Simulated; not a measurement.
## The interstitial Mg_i (void) in AlN (F-43m) at charge +2

How does the lattice of AlN (F-43m) respond to Mg_i (void) at charge +2, and which states lie at the filling edge? The model is a cell of 54 host atoms with 1 Mg put in.

Program: an electronic-structure code. Level of theory: plane-wave PAW DFT, r2SCAN; relaxation and single points of a defect supercell at fixed charge in a uniform background. Results are calculated unless marked as measured.

## (1) The starting structure

The cell holds 55 atoms: 27 Al, 27 N and 1 Mg. Cell: a = 9.269 Å, b = 9.269 Å, c = 9.269 Å, α = 60.0°, β = 60.0°, γ = 60.0°. It derives from AlN (space group F-43m). Nearest the centre at fractional (0.167, 0.833, 0.833): Mg55 at 0.00 Å, N18 at 1.89 Å, N36 at 1.89 Å, N14 at 1.89 Å, N6 at 1.89 Å, Al35 at 2.18 Å, Al31 at 2.18 Å, Al23 at 2.18 Å. The cell carries charge +2.

Coordinates:

```xyz
55
Lattice="0.0000 6.5542 6.5542 6.5542 0.0000 6.5542 6.5542 6.5542 0.0000" Properties=species:S:1:pos:R:3 pbc="T T T"
Al    0.0000    0.0000    0.0000
N     1.0924    1.0924    1.0924
Al    2.1847    2.1847    0.0000
N     3.2771    3.2771    1.0924
Al    4.3695    4.3695    0.0000
N     5.4618    5.4618    1.0924
Al    2.1847    0.0000    2.1847
N     3.2771    1.0924    3.2771
Al    4.3695    2.1847    2.1847
N     5.4618    3.2771    3.2771
Al    6.5542    4.3695    2.1847
N     7.6466    5.4618    3.2771
Al    4.3695    0.0000    4.3695
N     5.4618    1.0924    5.4618
Al    6.5542    2.1847    4.3695
N     7.6466    3.2771    5.4618
Al    8.7389    4.3695    4.3695
N     9.8313    5.4618    5.4618
Al    0.0000    2.1847    2.1847
N     1.0924    3.2771    3.2771
Al    2.1847    4.3695    2.1847
N     3.2771    5.4618    3.2771
Al    4.3695    6.5542    2.1847
N     5.4618    7.6466    3.2771
Al    2.1847    2.1847    4.3695
N     3.2771    3.2771    5.4618
Al    4.3695    4.3695    4.3695
N     5.4618    5.4618    5.4618
Al    6.5542    6.5542    4.3695
N     7.6466    7.6466    5.4618
Al    4.3695    2.1847    6.5542
N     5.4618    3.2771    7.6466
Al    6.5542    4.3695    6.5542
N     7.6466    5.4618    7.6466
Al    8.7389    6.5542    6.5542
N     9.8313    7.6466    7.6466
Al    0.0000    4.3695    4.3695
N     1.0924    5.4618    5.4618
Al    2.1847    6.5542    4.3695
N     3.2771    7.6466    5.4618
Al    4.3695    8.7389    4.3695
N     5.4618    9.8313    5.4618
Al    2.1847    4.3695    6.5542
N     3.2771    5.4618    7.6466
Al    4.3695    6.5542    6.5542
N     5.4618    7.6466    7.6466
Al    6.5542    8.7389    6.5542
N     7.6466    9.8313    7.6466
Al    4.3695    4.3695    8.7389
N     5.4618    5.4618    9.8313
Al    6.5542    6.5542    8.7389
N     7.6466    7.6466    9.8313
Al    8.7389    8.7389    8.7389
N     9.8313    9.8313    9.8313
Mg   10.9236    6.5542    6.5542
```

Known beforehand: the electronic dielectric constant, 4.64, and the static one, 8.51, computed on the host (DFPT, PBEsol, on the r2SCAN cell), and a cell off the functional's own equilibrium shifts the ionic part.

The cell's shortest repeat is 9.3 Å.

## (2) Relaxation, r2SCAN

Each atom starts 0.05 Å or so off its site in a random direction: a symmetric start keeps its symmetry, and would miss off-centre moves and Jahn–Teller distortions. Forces are taken at one point at (¼, ¼, ¼). The cell holds 2 electrons fewer than the neutral one, with a uniform background that keeps it neutral on the whole.

File qp2.relax/input.yaml:

```yaml
crystal:
  lattice:
    - [0.0, 2.18472995, 2.18472995]
    - [2.18472995, 0.0, 2.18472995]
    - [2.18472995, 2.18472995, 0.0]
  atoms:
    - { symbol: Al, position: [0.0, 0.0, 0.0] }
    - { symbol: "N", position: [0.25, 0.25, 0.25] }
  supercell: [3, 3, 3]
  defects:
    - { interstitial: { symbol: Mg, position: [0.166667, 0.833333, 0.833333] } }
total_charge: 2
basis:
  ecutwfc: 500
  xc_grid: 2
hamiltonian:
  xc: r2scan
  pseudopotentials: { kind: paw, paw: { folder: soft_1 } }
kpoints:
  mp_grid: { grid: [1, 1, 1], shift: [0.25, 0.25, 0.25] }
scf:
  occupations: { method: fixed }
  max_iter: 60
output:
  forces: true
  charged_corrections: { epsilon: 4.64, static_epsilon: 8.51 }
relax:
  f_tol: 0.02
  max_steps: 80
  random_displacement: { amplitude: 0.05, seed: 1287 }
checkpoint:
  write: "../qp2.relax.run"
  compress: false
  write_wavefunctions: true
  write_every: 100000
```

Run with:

```console
$ dft run input.yaml --threads 4 --pin off --max-ram 7536MiB --backend cpu --events-out ev --progress --plain --runs-dir out
```

Numbers of over 12 decimals in the logs are rounded to 6 here.

Output:

```text
[... repeated set-up lines and file paths are left out, and long positions are rounded to six places ...]
Engine: dft, aarch64-unknown-linux-gnu
Pseudopotentials: kind: paw
Pseudopotential: Al, paw, valence charge 3, recommended cutoff 500 eV (meta_gga), soft_1/Al.paw
Pseudopotential: N, paw, valence charge 5, recommended cutoff 500 eV (meta_gga), soft_1/N.paw
Pseudopotential: Mg, paw, valence charge 10, recommended cutoff 500 eV (meta_gga), soft_1/Mg.paw
Functional definition: r2SCAN
  parameter k0 = 0.174
  parameter k1 = 0.065
  parameter a1 = 4.9479
  exchange = r2scan_x(k0 = k0, k1 = k1, a1 = a1)
  correlation = r2scan_c
Crystal: 55 atoms, lattice volume = 563.102 Å³
Basis set: ecut = 500 eV, 14331 PW (Γ), exchange–correlation on 144×144×144 points (8 copies of the dense FFT grid, shifted against one another)
Bands: 167, of which v1, the nominal top of the filled ones, is band 112 counted from 1 (111 counted from 0)
Symmetry: 1 space group operations
k-points: 1
Non-local potential: Al, projectors of the file, l = 0: 2, l = 1: 2, l = 2: 1
Non-local potential: N, projectors of the file, l = 0: 2, l = 1: 2, l = 2: 1
Non-local potential: Mg, projectors of the file, l = 0: 3, l = 1: 2, l = 2: 1
PAW form: soft (Blöchl's): semilocal exchange-correlation on the pseudo side does not see the compensation charge
PAW frozen core: Al, regenerated for the run's functional (the file was generated under x = pbe(κ = 0.804, μ = 0.219515), c = pbe(β = 0.066725))
PAW frozen core: N, regenerated for the run's functional (the file was generated under x = pbe(κ = 0.804, μ = 0.219515), c = pbe(β = 0.066725))
PAW frozen core: Mg, regenerated for the run's functional (the file was generated under x = pbe(κ = 0.804, μ = 0.219515), c = pbe(β = 0.066725))
PAW one-centre angular grid: Al, 302 points (default); XC on 160 Gauss nodes
PAW one-centre angular grid: N, 302 points (default); XC on 160 Gauss nodes
PAW one-centre angular grid: Mg, 302 points (default); XC on 224 Gauss nodes
Initial density: superposition of atomic densities (chi_scale 0.1, normalization cell, long waves kept (reshape's long-wave potential 0.31 eV rms))
Initial wavefunctions: pseudopotential atomic-orbital guess
Functional: x = r2scan, c = r2scan; τ floored in thin density (d = 2e-4 eV/Å³)
SCF iter   1: F=—  HF=-27035.651718 eV  |F-HF|=—  |Δ(HF+E_count)|=         —  Δρ=1.44e-1  dr2=1.45e2  dr2_τ=1.55e1  ethr=3.10e-3  ⟨swp⟩=5.0  Hψ=574  notcnv=0  defer=51
preconditioner: auto → Resta (q_TF=auto, 2.340 Å⁻¹)  ε∞=3.3  [insulator: Δε(μ)=4.374 eV  Ē_g=15.279 eV  n_scr=112 (ndim 8)  ℏωp=23.0 eV  f_vac=0.000  ε∞_Penn≈3.3]
SCF iter   2: F=—  HF=-26998.279271 eV  |F-HF|=—  |Δ(HF+E_count)|=    3.74e1  Δρ=4.95e-2  dr2=1.15e1  dr2_τ=3.03e0  ethr=3.10e-3  ⟨swp⟩=3.0  Hψ=327  notcnv=0  defer=51
SCF iter   3: F=—  HF=-27000.270165 eV  |F-HF|=—  |Δ(HF+E_count)|=    1.99e0  Δρ=2.45e-2  dr2=2.38e0  dr2_τ=1.32e-1  ethr=3.10e-3  ⟨swp⟩=3.0  Hψ=204  notcnv=0  defer=52
SCF iter   4: F=—  HF=-27000.569065 eV  |F-HF|=—  |Δ(HF+E_count)|=   2.99e-1  Δρ=3.22e-3  dr2=3.95e-2  dr2_τ=7.83e-3  ethr=1.06e-3  ⟨swp⟩=3.0  Hψ=286  notcnv=0  defer=52
SCF iter   5: F=—  HF=-27000.577352 eV  |F-HF|=—  |Δ(HF+E_count)|=   8.29e-3  Δρ=1.14e-3  dr2=6.58e-3  dr2_τ=1.17e-3  ethr=1.76e-5  ⟨swp⟩=3.0  Hψ=228  notcnv=0  defer=53
SCF iter   6: F=—  HF=-27000.576714 eV  |F-HF|=—  |Δ(HF+E_count)|=   6.38e-4  Δρ=3.45e-4  dr2=5.71e-4  dr2_τ=6.10e-5  ethr=2.94e-6  ⟨swp⟩=2.0  Hψ=276  notcnv=0  defer=53
SCF iter   7: F=—  HF=-27000.576867 eV  |F-HF|=—  |Δ(HF+E_count)|=   1.53e-4  Δρ=7.60e-5  dr2=2.87e-5  dr2_τ=3.30e-6  ethr=2.55e-7  ⟨swp⟩=2.0  Hψ=226  notcnv=0  defer=53
SCF iter   8: F=-27000.576870 eV  HF=-27000.576872 eV  |F-HF|=2.42e-6  |Δ(HF+E_count)|=   5.52e-6  Δρ=2.90e-5  dr2=4.30e-6  dr2_τ=7.16e-7  ethr=4.46e-9  ⟨swp⟩=4.0  Hψ=503  notcnv=0
SCF 1 converged in 8 iterations: F = -27000.576870 eV  dr2 = 4.30e-6
  greatest PAW one-centre occupation: 1.000 electrons in one spin orbital (limit 2), on the Mg atom at site 54 (counted from 0), in its partial waves of l = 0
relax step   1: F+E_penalty+E_count = -27000.57686986 eV  Δ(F+E_penalty+E_count) = +0.000e0 eV  max|allowed force component| = 9.320e0 eV/Å  Δτ_max = 0.0000 Å  (8 SCF iters, dr2 threshold 1.00e-5 eV, accepted)
[... the SCF cycles and remarks between the steps are left out from here to the last step ...]
relax step   2: F+E_penalty+E_count = -27005.03286452 eV  Δ(F+E_penalty+E_count) = -4.456e0 eV  max|allowed force component| = 3.847e0 eV/Å  Δτ_max = 0.1357 Å  (6 SCF iters, dr2 threshold 1.00e-4 eV, accepted)
relax step   3: F+E_penalty+E_count = -27006.30549113 eV  Δ(F+E_penalty+E_count) = -1.273e0 eV  max|allowed force component| = 3.607e-1 eV/Å  Δτ_max = 0.0993 Å  (6 SCF iters, dr2 threshold 1.00e-4 eV, accepted)
relax step   4: F+E_penalty+E_count = -27006.32831489 eV  Δ(F+E_penalty+E_count) = -2.282e-2 eV  max|allowed force component| = 6.174e-2 eV/Å  Δτ_max = 0.0162 Å  (5 SCF iters, dr2 threshold 8.13e-6 eV, accepted)
SCF iter   1: F=—  HF=-27006.329445 eV  |F-HF|=—  |Δ(HF+E_count)|=         —  Δρ=2.39e-4  dr2=4.36e-4  dr2_τ=6.66e-4  ethr=1.12e-6  ⟨swp⟩=4.0  Hψ=328  notcnv=0  defer=53
SCF iter   2: F=—  HF=-27006.329353 eV  |F-HF|=—  |Δ(HF+E_count)|=   9.15e-5  Δρ=1.17e-4  dr2=9.86e-5  dr2_τ=2.17e-6  ethr=1.95e-7  ⟨swp⟩=2.0  Hψ=256  notcnv=0  defer=51
SCF iter   3: F=—  HF=-27006.329095 eV  |F-HF|=—  |Δ(HF+E_count)|=   2.58e-4  Δρ=3.30e-5  dr2=5.12e-6  dr2_τ=1.08e-6  ethr=4.40e-8  ⟨swp⟩=2.0  Hψ=197  notcnv=0  defer=51
SCF iter   4: F=—  HF=-27006.329095 eV  |F-HF|=—  |Δ(HF+E_count)|=   3.80e-7  Δρ=9.88e-6  dr2=6.33e-7  dr2_τ=3.17e-8  ethr=2.29e-9  ⟨swp⟩=2.0  Hψ=222  notcnv=0  defer=51
SCF iter   5: F=-27006.329095 eV  HF=-27006.329095 eV  |F-HF|=8.18e-9  |Δ(HF+E_count)|=   8.93e-8  Δρ=2.39e-6  dr2=3.41e-8  dr2_τ=3.48e-9  ethr=4.46e-11  ⟨swp⟩=4.0  Hψ=505  notcnv=0
SCF 5 converged in 5 iterations: F = -27006.329095 eV  dr2 = 3.41e-8
relax step   5: F+E_penalty+E_count = -27006.32909480 eV  Δ(F+E_penalty+E_count) = -7.799e-4 eV  max|allowed force component| = 1.550e-2 eV/Å  Δτ_max = 0.0025 Å  (5 SCF iters, accepted)
NSCF: frozen V_eff on 1 k-points
the band table was solved once a step of the walk had ended and its energy, with any forces and stress, was formed, with the checks that follow a solve (992 applications of the Hamiltonian). They found nothing against the state; [...]
iter 1 solved again at ethr=1.52e-11 eV; its pass at ethr=3.10e-3 eV (dr2=3.42e-8 eV) is discarded
SCF iter   1: F=—  HF=-27006.329095 eV  |F-HF|=—  |Δ(HF+E_count)|=         —  Δρ=2.39e-6  dr2=3.41e-8  dr2_τ=3.47e-9  ethr=1.52e-11  ⟨swp⟩=1.0  Hψ=467  notcnv=0
SCF iter   2: F=-27006.329095 eV  HF=-27006.329095 eV  |F-HF|=9.68e-10  |Δ(HF+E_count)|=  5.57e-10  Δρ=1.10e-6  dr2=8.36e-9  dr2_τ=5.33e-10  ethr=1.52e-11  ⟨swp⟩=3.0  Hψ=395  notcnv=0
SCF 6 converged in 2 iterations: F = -27006.329095 eV  dr2 = 8.36e-9
NSCF: frozen V_eff on 1 k-points
the band table was solved once a step of the walk had ended and its energy, with any forces and stress, was formed, with the checks that follow a solve (653 applications of the Hamiltonian). They found nothing against the state; [...]
SCF converged after 2 iterations
Free energy (F): -27006.329095 eV
Harris-Foulkes:  -27006.329095 eV  (|F-HF|=9.68e-10)
Internal energy: -27006.329095 eV  (E = F + TS)
E sigma→0 (E₀):  -27006.329095 eV
Fermi energy:    6.968827 eV
--- Per-component energies (eV) ---
  E_band       = 25.159121
  E_kinetic    = 4329.057635
  E_local      = -7796.645444  (includes V_loc(G=0)·N_el)
  E_nonlocal   = 1369.085927
  E_hartree    = 2934.865657
  E_xc         = -2613.590984
  E_vxc        = -3202.027925  (∫ρ·V_xc dr)
  E_paw        = -16635.363417  (= ΣΔE_a)
  E_vpaw       = -714.756983  (= ΣTr[D̂ρ^β])
  E_aug_tail   = -0.000257  (compensation charges beyond the density's cutoff)
  E_vtau       = 170.714814  (kinetic-family band-sum trace: ∫τ·v_τ [+ j·A + Jᵃ·Aᵃ] dr)
  E_ewald      = -8591.290835
  E_core_change = -2.447376  (= ΣΔE_core)
  E_smearing   = -0.000000  (= −TS)
  E_closure    = 0.000000  (closes the sum)
  E_deformation_potential = 35.258226  (in the stress; not in F)
  Σ components = -27006.329095   (vs F -27006.329095, Δ=0.00e0)
--- Forces (eV/Å), atoms counted from 1 ---
  atom   1  Al    -0.00147933     0.00646618    -0.00737768
  atom   2  N      0.00588913    -0.00167414    -0.00198792
  [... 2 atoms left out ...]
  atom   5  Al     0.00403204     0.00132634    -0.00093593
  atom   6  N      0.00492737    -0.00410572     0.00877921
  [... 6 atoms left out ...]
  atom  13  Al    -0.00064695    -0.00496379    -0.00296151
  atom  14  N      0.00833228     0.00147378     0.00316614
  [... 3 atoms left out ...]
  atom  18  N     -0.00560997    -0.00190875    -0.00534561
  [... 4 atoms left out ...]
  atom  23  Al     0.00725612     0.00200990    -0.00511161
  [... 7 atoms left out ...]
  atom  31  Al     0.00166173    -0.00643696     0.00037112
  [... 3 atoms left out ...]
  atom  35  Al     0.00649227     0.00195424    -0.00054147
  atom  36  N      0.00196242    -0.00196762    -0.00251537
  [... 18 atoms left out ...]
  atom  55  Mg    -0.01539695     0.01526627     0.00428919
  max |Σ_I F_I| component: 9.19e-3 eV/Å
--- Charged-cell corrections in eV (Makov–Payne, q = +2.000 e, ε = 8.510) ---
  F (periodic)     = -27006.329095  (uncorrected; the corrections below are reported, never added to it)
  E_corr1          = +1.183667  (monopole, q²α_M/2εL)
  F Makov-Payne    = -27005.145428  (F + E_corr1; no measured alignment; for a localised charge, not one spread in a band: unchecked)
  no potential alignment in this run, which stands beside a crystal: run the host's input off dft write-host-input, and read the two finished runs by dft place-levels (neither reads a slab, a wire or a sheet, whose cell leaves a vacuum)
--- Band table (eV) ---
  k-point 0: bands = ["-68.7941", "-33.9537", "-33.9510", "-33.9509", [... 159 left out ...] "18.3612", "18.8189", "18.9761", "18.9764"]
--- Relaxed structure (5 steps of the walk, 5 accepted, 0 SCFs on fresh bases) ---
  F+E_penalty+E_count = -27006.32909480 eV   max|allowed force component| = 1.550e-2 eV/Å
  atoms:
    - { symbol: Al, position: [-0.015011, 0.014244, 0.015223] }
    - { symbol: N, position: [0.084276, 0.084539, 0.085727] }
    [... 2 atoms left out ...]
    - { symbol: Al, position: [-0.015138, 0.013488, 0.651973] }
    - { symbol: N, position: [0.083400, 0.082368, 0.750558] }
    [... 6 atoms left out ...]
    - { symbol: Al, position: [-0.015079, 0.650766, 0.014767] }
    - { symbol: N, position: [0.083436, 0.749324, 0.083557] }
    [... 3 atoms left out ...]
    - { symbol: N, position: [0.083154, 0.749146, 0.750312] }
    [... 4 atoms left out ...]
    - { symbol: Al, position: [0.348215, 0.014077, 0.652076] }
    [... 7 atoms left out ...]
    - { symbol: Al, position: [0.348174, 0.650932, 0.015305] }
    [... 3 atoms left out ...]
    - { symbol: Al, position: [0.347548, 0.650815, 0.652005] }
    - { symbol: N, position: [0.416378, 0.749400, 0.750567] }
    [... 18 atoms left out ...]
    - { symbol: Mg, position: [0.166503, 0.832663, 0.833790] }
```

Run time: 39 s. Hardware: 4 threads of Arm Neoverse V2, shared host; peak memory 1.2 GiB; 2.5 min of CPU time.

The steps of the relaxation:

| step | energy less that of the first step (eV) | largest force component (eV/Å) |
| --- | --- | --- |
| 1 | 0.0000 | 9.3204 |
| 2 | -4.4560 | 3.8467 |
| 3 | -5.7286 | 0.3607 |
| 4 | -5.7514 | 0.0617 |
| 5 | -5.7522 | 0.0155 |

The atoms that moved most (Å, from the sites as typed, ahead of the random displacement, the mean shift of all atoms taken out):

| atom | dx | dy | dz | length |
| --- | --- | --- | --- | --- |
| Al5 | -0.005 | -0.197 | -0.005 | 0.197 |
| Al35 | -0.197 | -0.004 | -0.005 | 0.197 |
| Al13 | -0.004 | -0.004 | -0.197 | 0.197 |
| Al1 | 0.196 | 0.000 | 0.001 | 0.196 |
| Al31 | 0.000 | 0.196 | 0.000 | 0.196 |
| Al23 | 0.000 | 0.000 | 0.196 | 0.196 |
| N2 | 0.027 | 0.020 | 0.020 | 0.039 |
| N32 | 0.020 | 0.027 | 0.020 | 0.039 |

The largest force component ends at 0.0155 eV/Å, within the tolerance of 0.02 eV/Å. The energy fell by 5.75 eV, counted from the randomly displaced start.

Neighbours of Mg55 at the end:

| atom | distance (Å) |
| --- | --- |
| N6 | 1.890 |
| N14 | 1.890 |
| N36 | 1.891 |
| N18 | 1.895 |
| Al1 | 2.379 |
| Al23 | 2.380 |
| Al31 | 2.380 |
| Al5 | 2.382 |
| Al13 | 2.382 |
| Al35 | 2.383 |

(Part 1 of 2 ends here.)

[Logs are printed without paths, hosts, clocks, repeated set-up lines and the standing remarks that a program may print on its own settings, such as how far it seeks lower states.]

[Hosts, paths, dates, database ids (printed as entryN), source tags and the programs' standing remarks are cut or masked in the printed files.]

[A defect's name tells the site on which it was built; relaxed atoms can leave that site.]

[For some hosts the program warned that the k-mesh of the response run may be too coarse for force constants and the static dielectric constant; such warnings are not shown here.]
